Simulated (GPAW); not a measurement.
# Near-edge structure at the O K edge of SrOsO3 (Pm-3m)

What does one-electron theory with a core hole give for the O K edge of SrOsO3 (Pm-3m)?

Method: X-ray absorption from dipole matrix elements to empty bands, plane-wave PAW LDA, without spin-orbit coupling, in GPAW 26.7.0.

**1. Starting point**

Symmetry: Pm-3m, No. 221, cubic system. The conventional cell has a = 3.992 Å, b = 3.992 Å, c = 3.992 Å, α = 90.00°, β = 90.00°, γ = 90.00°. Nearest to Os lie 6 O at 2.00 Å. Sr has 12 O at 2.82 Å nearest. Nearest to O lie 2 Os at 2.00 Å and 4 Sr at 2.82 Å. Farther neighbours and most contacts between anions are not listed.

As a file:

```xyz
5
Lattice="3.9924 0.0000 0.0000 0.0000 3.9924 0.0000 0.0000 0.0000 3.9924" Properties=species:S:1:pos:R:3 pbc="T T T"
Os    1.9962    1.9962    1.9962
Sr    0.0000    0.0000    0.0000
O     0.0000    1.9962    1.9962
O     1.9962    0.0000    1.9962
O     1.9962    1.9962    0.0000
```

**2. Ground state of the crystal**

The ground state comes first: it tells whether the system has a gap, which decides how the excited electron is treated.

File scf.py:

```python
import numpy as np
from ase import Atoms
from ase.parallel import parprint, paropen
from gpaw import GPAW, PW, FermiDirac, Mixer, MixerDif, setup_paths
from gpaw.test import gen
setup_paths.insert(0, '.')
gen('O', name='nch1s', xcname='LDA', corehole=(1, 0, 0), write_xml=True)
from gpaw.mpi import world
world.barrier()

atoms = Atoms('OsSrO3',
    cell=[[3.992358, 0, 0],
     [0, 3.992358, 0],
     [0, 0, 3.992358]],
    scaled_positions=[[0.5, 0.5, 0.5],
     [0, 0, 0],
     [0, 0.5, 0.5],
     [0.5, 0, 0.5],
     [0.5, 0.5, 0]],
    pbc=True)
atoms.calc = calc = GPAW(legacy_gpaw=True, mode=PW(500, force_complex_dtype=True), xc='LDA', setups={2: 'nch1s'},
    kpts={'size': (6, 6, 6), 'gamma': True}, occupations=FermiDirac(0.05),
    charge=0, mixer=Mixer(0.1, 5, 50), maxiter=150,
    convergence={'density': 0.0001, 'eigenstates': 1e-6}, txt='scf.txt')
energy = atoms.get_potential_energy() + calc.get_reference_energy()
ef = calc.get_fermi_level()
out = dict(energy=energy, fermi=ef, forces=atoms.get_forces().tolist())
parprint(f'all-electron energy {energy:.4f} eV, Fermi level {ef:.4f} eV')
ev = np.array([[calc.get_eigenvalues(k, s) for k in range(len(calc.get_ibz_k_points()))] for s in range(calc.get_number_of_spins())])
out['homo'], out['lumo'], out['counts'] = ev[ev < ef].max(), ev[ev > ef].min(), sorted(set((ev < ef).sum((0, 2)).tolist()))
out['filled'] = (ev[:, 0] < ef).sum(1).tolist()
import json
with paropen('out.json', 'w') as f:
    json.dump(out, f)
```

The run is started by

```sh
$ OMP_NUM_THREADS=1 mpirun -n 4 gpaw python scf.py
```

Numbers of over 12 decimals in the logs are rounded to 6 here.

What it wrote:

```text
Input parameters:
  convergence: {density: 0.0001,
                eigenstates: 1e-06}
  kpts: {gamma: True,
         size: (6, 6, 6)}
  maxiter: 150
  mixer: {backend: pulay,
          beta: 0.1,
          method: separate,
          nmaxold: 5,
          weight: 50}
  mode: {ecut: 500.0,
         force_complex_dtype: True,
         name: pw}
  occupations: {fixmagmom: False,
                name: fermi-dirac,
                width: 0.05}
  setups: {2: nch1s}

Initialize ...

[... PAW data sets ...]

Reference energy: -561137.610719  # eV

Spin-paired calculation

[... convergence settings ...]
Symmetries present (total): 16
  [... symmetry matrices ...]

216 k-points: 6 x 6 x 6 Monkhorst-Pack grid + [1/12,1/12,1/12]
40 k-points in the irreducible part of the Brillouin zone
       k-points in crystal coordinates                weights
   0:     0.00000000    0.00000000    0.00000000          1/216
   1:     0.00000000    0.16666667    0.00000000          4/216
   2:     0.00000000    0.16666667    0.16666667          4/216
   3:     0.00000000    0.33333333    0.00000000          4/216
   4:     0.00000000    0.33333333    0.16666667          8/216
   5:     0.00000000    0.33333333    0.33333333          4/216
   6:     0.00000000    0.50000000    0.00000000          2/216
   7:     0.00000000    0.50000000    0.16666667          4/216
   8:     0.00000000    0.50000000    0.33333333          4/216
   9:     0.00000000    0.50000000    0.50000000          1/216
          ...
  39:     0.50000000    0.50000000    0.50000000          1/216

Wave functions: Plane wave expansion
  Cutoff energy: 500.000 eV
  Number of coefficients (min, max): 1575, 1640
  Pulay-stress correction: 0.000000 eV/Ang^3 (de/decut=0.000000)
  Using FFTW library
  Wavefunction extrapolation:
    Improved wavefunction reuse through dual PAW basis

Occupation numbers: Fermi-Dirac:
  width: 0.0500  # eV

Eigensolver
   Davidson(niter=2)

Densities:
  Coarse grid: 21*21*21 grid
  Fine grid: 42*42*42 grid
  Total Charge: 0.000000

Density mixing:
  Method: separate
  Backend: pulay
  Linear mixing parameter: 0.1
  old densities: 5
  Width of damping distribution: 1.1
  Damping of long wavelength oscillations: 50

[... Hamiltonian set-up ...]
Number of atoms: 5
Number of atomic orbitals: 29
Number of bands in calculation: 29
Number of valence electrons: 42
Bands to converge: occupied

... initialized

Initializing position-dependent things.

Density initialized from atomic densities
Creating initial wave functions:
  29 bands from LCAO basis set

Positions:
   0 Os     1.996179    1.996179    1.996179    ( 0.0000,  0.0000,  0.0000)
   1 Sr     0.000000    0.000000    0.000000    ( 0.0000,  0.0000,  0.0000)
   2 O      0.000000    1.996179    1.996179    ( 0.0000,  0.0000,  0.0000)
   3 O      1.996179    0.000000    1.996179    ( 0.0000,  0.0000,  0.0000)
   4 O      1.996179    1.996179    0.000000    ( 0.0000,  0.0000,  0.0000)

Unit cell:
           periodic     x           y           z      points  spacing
  1. axis:    yes    3.992358    0.000000    0.000000    21     0.1901
  2. axis:    yes    0.000000    3.992358    0.000000    21     0.1901
  3. axis:    yes    0.000000    0.000000    3.992358    21     0.1901

  Lengths:   3.992358   3.992358   3.992358
  Angles:   90.000000  90.000000  90.000000

Effective grid spacing dv^(1/3) = 0.1901

iter:   1   -43.364523
iter:   2   -41.633676   -0.83  -1.06
iter:   3   -40.351477   -1.01  -1.19
iter:   4   -40.350058   -2.07  -1.50
iter:   5   -40.410257   -1.78  -1.55
iter:   6   -40.310666   -1.97  -1.97
iter:   7   -40.311954   -3.11  -2.32
iter:   8   -40.297285c  -3.21  -2.29
iter:   9   -40.293815c  -3.08  -2.69
iter:  10   -40.293159c  -4.58  -2.94
iter:  11   -40.293225c  -4.44  -3.21
iter:  12   -40.292964c  -4.31  -3.19
iter:  13   -40.292832c  -5.57  -3.32
iter:  14   -40.292826c  -5.94  -3.73
iter:  15   -40.292826c  -6.27c -4.02c

Converged after 15 iterations.

Dipole moment: (0.000000, 0.000000, 0.000000) |e|*Ang

Energy contributions relative to reference atoms: (reference = -561137.610719)

Kinetic:         +6.492975
Potential:       -6.067742
External:        +0.000000
XC:             -40.003215
Entropy (-ST):   -0.039333
Local:           -0.695178
SIC:             +0.000000
--------------------------
Free energy:    -40.312493
Extrapolated:   -40.292826

Showing only first 2 kpts
 Kpt  Band  Eigenvalues  Occupancy
  0    19      6.02218    2.00000
  0    20      6.02218    2.00000
  0    21      6.02218    2.00000
  0    22      9.31254    0.00367

  1    19      6.05094    2.00000
  1    20      7.13787    2.00000
  1    21      7.13787    2.00000
  1    22      9.31526    0.00347

Fermi level: 8.99757

No gap
No difference between direct/indirect transitions

Forces in eV/Ang:
  0 Os    0.00000    0.00000    0.00000
  1 Sr   -0.00000    0.00000    0.00000
  2 O    -0.00000    0.00000    0.00000
  3 O     0.00000    0.00000    0.00000
  4 O     0.00000    0.00000    0.00000
Scalar-relativistic atomic LDA calculation for O (Oxygen, Z=8)
Core hole in 1s state (1s occupation: 2.0)
300 radial gridpoints.
|------------------------------------------------|
|------------------------------------------------|
[... the atom generator's iteration count ...]

Energy contributions:
-------------------------
Kinetic:      +74.266897
XC:            -7.772280
Potential:   -141.018865
-------------------------
Total:        -74.524248

state      eigenvalue         ekin         rmax
-----------------------------------------------
1s^2.0 :   -18.772897    28.821965        0.130
2s^2.0 :    -0.872866     3.204810        0.874
2p^4.0 :    -0.337925     2.553337        0.813
-----------------------------------------------
(units: Bohr and Hartree)

Generating PAW setup
Kinetic energy of the core from tauc = 57.689706
Cutoffs:
rc(s)=1.300
rc(p)=1.130
rc(d)=1.170
rc(vbar)=1.300
rc(comp)=1.260
rc(nct)=1.300

Kinetic energy of the core states: 57.643930
Charge: 0.0
Core electrons: 2.0
Valence electrons: 6.0
Pseudo-core charge: 0.000776
Shape function alpha=6.299
Pseudo-electron charge 5.666261
state    eigenvalue         norm
--------------------------------
2s(2) :    -0.872866     1.079797
*s    :     0.127134
2p(4) :    -0.337925     0.876472
*p    :     0.662075
*d    :     0.000000
--------------------------------

Diagonalizing with gridspacing h=0.050

state   all-electron     PAW
-------------------------------
2s:      -0.872866    -0.873954
2p:      -0.337925    -0.341740
*d:                    0.050276
*f:                    0.077289
-------------------------------
all-electron energy -561177.9035 eV, Fermi level 8.9976 eV
```

The job ended after 10 s (4 MPI ranks of Intel Xeon Platinum 8488C (Sapphire Rapids), shared host; peak memory 0.2 GiB; 40 s of CPU time).

The mesh shows no gap, so the system is treated as a metal and the core electron is put at the Fermi level (neutral cell).

**3. Spectrum without a core hole, O atom 3**

This cheap baseline ignores the attraction of the hole: it shows the absorber's empty states as they are in the ground state. The data set with a hole of occupation 0 only carries the core orbital.

The absorber has 2 Os at 2.00 Å (linear, site symmetry 4/mmm).

File xas.py:

```python
import numpy as np
from ase import Atoms
from ase.parallel import parprint, paropen
from gpaw import GPAW, PW, FermiDirac, Mixer, MixerDif, setup_paths
from gpaw.test import gen
setup_paths.insert(0, '.')
gen('O', name='nch1s', xcname='LDA', corehole=(1, 0, 0), write_xml=True)
from gpaw.mpi import world
world.barrier()

atoms = Atoms('OsSrO3',
    cell=[[3.992358, 0, 0],
     [0, 3.992358, 0],
     [0, 0, 3.992358]],
    scaled_positions=[[0.5, 0.5, 0.5],
     [0, 0, 0],
     [0, 0.5, 0.5],
     [0.5, 0, 0.5],
     [0.5, 0.5, 0]],
    pbc=True)
atoms.calc = calc = GPAW(legacy_gpaw=True, mode=PW(500, force_complex_dtype=True), xc='LDA', setups={2: 'nch1s'},
    kpts={'size': (9, 9, 9), 'gamma': True}, occupations=FermiDirac(0.1),
    charge=0, mixer=Mixer(0.1, 5, 50), maxiter=150,
    convergence={'density': 0.0001, 'eigenstates': 1e-6}, txt='scf.txt')
energy = atoms.get_potential_energy() + calc.get_reference_energy()
ef = calc.get_fermi_level()
out = dict(energy=energy, fermi=ef, forces=atoms.get_forces().tolist())
parprint(f'all-electron energy {energy:.4f} eV, Fermi level {ef:.4f} eV')
ev = np.array([[calc.get_eigenvalues(k, s) for k in range(len(calc.get_ibz_k_points()))] for s in range(calc.get_number_of_spins())])
out['homo'], out['lumo'], out['counts'] = ev[ev < ef].max(), ev[ev > ef].min(), sorted(set((ev < ef).sum((0, 2)).tolist()))
out['filled'] = (ev[:, 0] < ef).sum(1).tolist()

from ase.units import Ha
from gpaw.xas import dipole_matrix_elements
nb = int(calc.get_number_of_electrons() / 2) + 46
top, nb = nb, nb + 8 + nb // 12
nscf = calc.fixed_density(kpts={'size': (8, 8, 8), 'gamma': True}, nbands=nb,
    convergence={'bands': top, 'eigenstates': 5e-3}, maxiter=60, txt='nscf.txt')
cell = atoms.cell.array
ops = [cell.T @ U.T @ np.linalg.inv(cell.T) for U in nscf.wfs.kd.symmetry.op_scc]
E = np.arange(-25, 34, 0.1)
fwhm = np.interp(E, [4, 25], [0.9, 3.5])
Y, X, zero, highest = 0, 0, 1e9, 1e9
for spin in range(nscf.get_number_of_spins()):
    wfs = nscf.wfs
    mine = wfs.bd.get_slice()  # this rank's bands
    A = dipole_matrix_elements(wfs.setups[2])
    eps = np.zeros((wfs.kd.nibzkpts, nb))
    d = np.zeros((3, A.shape[1], wfs.kd.nibzkpts, nb), complex)
    for kpt in wfs.kpt_u:
        if kpt.s == spin and 2 in kpt.P_ani:
            eps[kpt.k, mine] = kpt.eps_n * Ha
            d[:, :, kpt.k, mine] = (kpt.weight * wfs.nspins / 2) ** 0.5 * np.inner(A, kpt.P_ani[2])
    world.sum(eps)
    world.sum(d)
    T = np.einsum('amkn,bmkn->abkn', d, d.conj()).real
    T = sum(np.einsum('ai,ijkn,bj->abkn', R, T, R) for R in ops) / len(ops)
    empty = eps > ef
    zero, highest = min(zero, eps[empty].min()), min(highest, eps[:, top - 1].min())
    lines = [(eps, T, empty)] if spin == 0 else lines + [(eps, T, empty)]
for eps, T, empty in lines:
    f = np.einsum('aakn->akn', T).reshape(3, -1)
    x = eps.ravel() - zero
    w = np.interp(x, E, fwhm) / 2.35482
    g = np.exp(-0.5 * ((E[:, None] - x) / w) ** 2) / (w * (2 * np.pi) ** 0.5)
    Y = Y + (f * empty.ravel()) @ g.T
    X = X + (f * ~empty.ravel()) @ g.T
out.update(E=E.round(2).tolist(), xas=Y.tolist(), xes=X.tolist(), zero=zero, valid=highest - zero, nk=len(eps), nb=nb)
for i in range(0, len(E), 10):
    parprint(f'{E[i]:7.2f}', *(f'{v:10.3e}' for v in Y[:, i]))
import json
with paropen('out.json', 'w') as f:
    json.dump(out, f)
```

The run is started by

```sh
$ OMP_NUM_THREADS=1 mpirun -n 4 gpaw python xas.py
```

What it wrote:

```text
Input parameters:
  convergence: {density: 0.0001,
                eigenstates: 1e-06}
  kpts: {gamma: True,
         size: (9, 9, 9)}
  maxiter: 150
  mixer: {backend: pulay,
          beta: 0.1,
          method: separate,
          nmaxold: 5,
          weight: 50}
  mode: {ecut: 500.0,
         force_complex_dtype: True,
         name: pw}
  occupations: {fixmagmom: False,
                name: fermi-dirac,
[...]
*p    :     0.662075
*d    :     0.000000
--------------------------------

Diagonalizing with gridspacing h=0.050

state   all-electron     PAW
-------------------------------
2s:      -0.872866    -0.873954
2p:      -0.337925    -0.341740
*d:                    0.050276
*f:                    0.077289
-------------------------------
all-electron energy -561177.9077 eV, Fermi level 8.9783 eV
[...]
32.00  7.889e-05  9.694e-05  9.694e-05
  33.00  9.117e-05  9.247e-05  9.247e-05
[key lines of the parts left out:]
Converged after 24 iterations.
Dipole moment: (-0.000000, -0.000000, -0.000000) |e|*Ang
Free energy:    -40.361394
Fermi level: 8.97833
```

It took 40 s on 4 MPI ranks; peak memory 0.32 GiB.

The O K spectrum, O atom 3, no core hole (energy from the lowest empty level; intensity scaled to a mean of 1 over the first 20 eV):

```tsv
E (eV)	intensity
-2.0	0.00
-1.4	0.00
-0.8	0.09
-0.2	1.04
0.4	1.51
1.0	0.58
1.6	0.36
2.2	0.43
2.8	0.36
3.4	0.75
4.0	1.22
4.6	1.83
5.2	2.14
5.8	2.41
6.4	1.95
7.0	1.09
7.6	0.71
8.2	0.68
8.8	0.82
9.4	1.03
10.0	1.17
10.6	1.37
11.2	1.54
11.8	1.53
12.4	1.38
13.0	1.11
13.6	0.78
14.2	0.51
14.8	0.38
15.4	0.36
16.0	0.43
16.6	0.55
17.2	0.68
17.8	0.79
18.4	0.86
19.0	0.87
19.6	0.81
20.2	0.72
20.8	0.62
21.4	0.53
22.0	0.46
22.6	0.40
23.2	0.35
23.8	0.32
24.4	0.32
25.0	0.34
25.6	0.37
26.2	0.41
26.8	0.46
27.4	0.50
28.0	0.55
28.6	0.61
29.2	0.68
29.8	0.76
30.4	0.84
31.0	0.91
31.6	0.96
```

Main maxima below 24 eV (height): 0.2 eV (1.63), 2.2 eV (0.43), 5.8 eV (2.41), 11.5 eV (1.56) and 18.7 eV (0.87). A K edge sees empty p states; the first features are O p mixed into the empty d states of the Os neighbours, and the broad ones above probably into the cations' higher empty bands.

The same matrix elements for filled bands give the O K emission of O atom 3 (ground-state approximation; energy from the lowest empty level, largest value 1):

```tsv
E (eV)	emission
-24.00	0.00
-23.25	0.00
-22.50	0.00
-21.75	0.00
-21.00	0.00
-20.25	0.00
-19.50	0.00
-18.75	0.00
-18.00	0.00
-17.25	0.00
-16.50	0.00
-15.75	0.00
-15.00	0.00
-14.25	0.00
-13.50	0.00
-12.75	0.00
-12.00	0.00
-11.25	0.00
-10.50	0.00
-9.75	0.01
-9.00	0.21
-8.25	0.27
-7.50	0.41
-6.75	0.53
-6.00	0.64
-5.25	0.34
-4.50	0.66
-3.75	0.95
-3.00	0.47
-2.25	0.10
-1.50	0.09
-0.75	0.18
0.00	0.15
0.75	0.01
1.50	0.00
2.25	0.00
3.00	0.00
```

Emission maxima: -8.6 eV (0.32), -6.2 eV (0.69), -4.0 eV (1.00) and -0.4 eV (0.21).

**4. Supercell without a hole, the energy reference**

The photon energy needs a difference of total energies, so the cell and mesh of the coming hole run are first run without a hole.

Changes to scf.py since step 2:

```diff
@@ -10,9 +10,14 @@
 
-atoms = Atoms('OsSrO3',
-    cell=[[3.992358, 0, 0],
-     [0, 3.992358, 0],
-     [0, 0, 3.992358]],
-    scaled_positions=[[0.5, 0.5, 0.5],
+atoms = Atoms('Os2Sr2O6',
+    cell=[[3.992358, 0, 3.992358],
+     [0, 3.992358, 3.992358],
+     [0, -3.992358, 3.992358]],
+    scaled_positions=[[0.5, 0.25, 0.75],
+     [0.5, 0.75, 0.25],
      [0, 0, 0],
      [0, 0.5, 0.5],
+     [0, 0.5, 0],
+     [0, 0, 0.5],
+     [0.5, 0, 0],
+     [0.5, 0.5, 0.5],
      [0.5, 0, 0.5],
@@ -20,4 +25,4 @@
     pbc=True)
-atoms.calc = calc = GPAW(legacy_gpaw=True, mode=PW(500, force_complex_dtype=True), xc='LDA', setups={2: 'nch1s'},
-    kpts={'size': (6, 6, 6), 'gamma': True}, occupations=FermiDirac(0.05),
+atoms.calc = calc = GPAW(legacy_gpaw=True, mode=PW(500, force_complex_dtype=True), xc='LDA', setups={4: 'nch1s'},
+    kpts={'size': (6, 6, 6), 'gamma': True}, occupations=FermiDirac(0.1),
     charge=0, mixer=Mixer(0.1, 5, 50), maxiter=150,
```

The run is started by

```sh
$ OMP_NUM_THREADS=1 mpirun -n 4 gpaw python scf.py
```

What it wrote:

```text
Input parameters:
  convergence: {density: 0.0001,
                eigenstates: 1e-06}
  kpts: {gamma: True,
         size: (6, 6, 6)}
  maxiter: 150
  mixer: {backend: pulay,
          beta: 0.1,
          method: separate,
          nmaxold: 5,
          weight: 50}
  mode: {ecut: 500.0,
         force_complex_dtype: True,
         name: pw}
  occupations: {fixmagmom: False,
                name: fermi-dirac,
[...]
2s(2) :    -0.872866     1.079797
*s    :     0.127134
2p(4) :    -0.337925     0.876472
*p    :     0.662075
*d    :     0.000000
--------------------------------

Diagonalizing with gridspacing h=0.050

state   all-electron     PAW
-------------------------------
2s:      -0.872866    -0.873954
2p:      -0.337925    -0.341740
*d:                    0.050276
*f:                    0.077289
-------------------------------
all-electron energy -1122355.8099 eV, Fermi level 8.9815 eV
[key lines of the parts left out:]
Converged after 25 iterations.
Dipole moment: (0.000000, 0.000000, -0.000000) |e|*Ang
Free energy:    -80.717615
Fermi level: 8.98151
```

Wall time 65 s (4 MPI ranks); peak memory 0.29 GiB; 4.3 min of CPU time.

Reference energy: -1122355.810 eV with the cores included.

(Continued in part 2 of 3.)

[Banner, clock and machine lines of the logs are left out without a mark of their own.]

[Logs are printed without paths, hosts, clocks, repeated set-up lines and the standing remarks that a program may print on its own settings, such as how far it seeks lower states.]

[Hosts, paths, dates, database ids (printed as entryN), source tags and the programs' standing remarks are cut or masked in the printed files.]

[Lists of maxima count a maximum above −3 eV only where it reaches 4 % of the highest in the window and stands out from its surroundings by 2 % of it (1.5 % where it reaches 55 %); shoulders and weaker maxima are passed over, and of the rest the first, up to two pre-edge ones and the few strongest are named.]
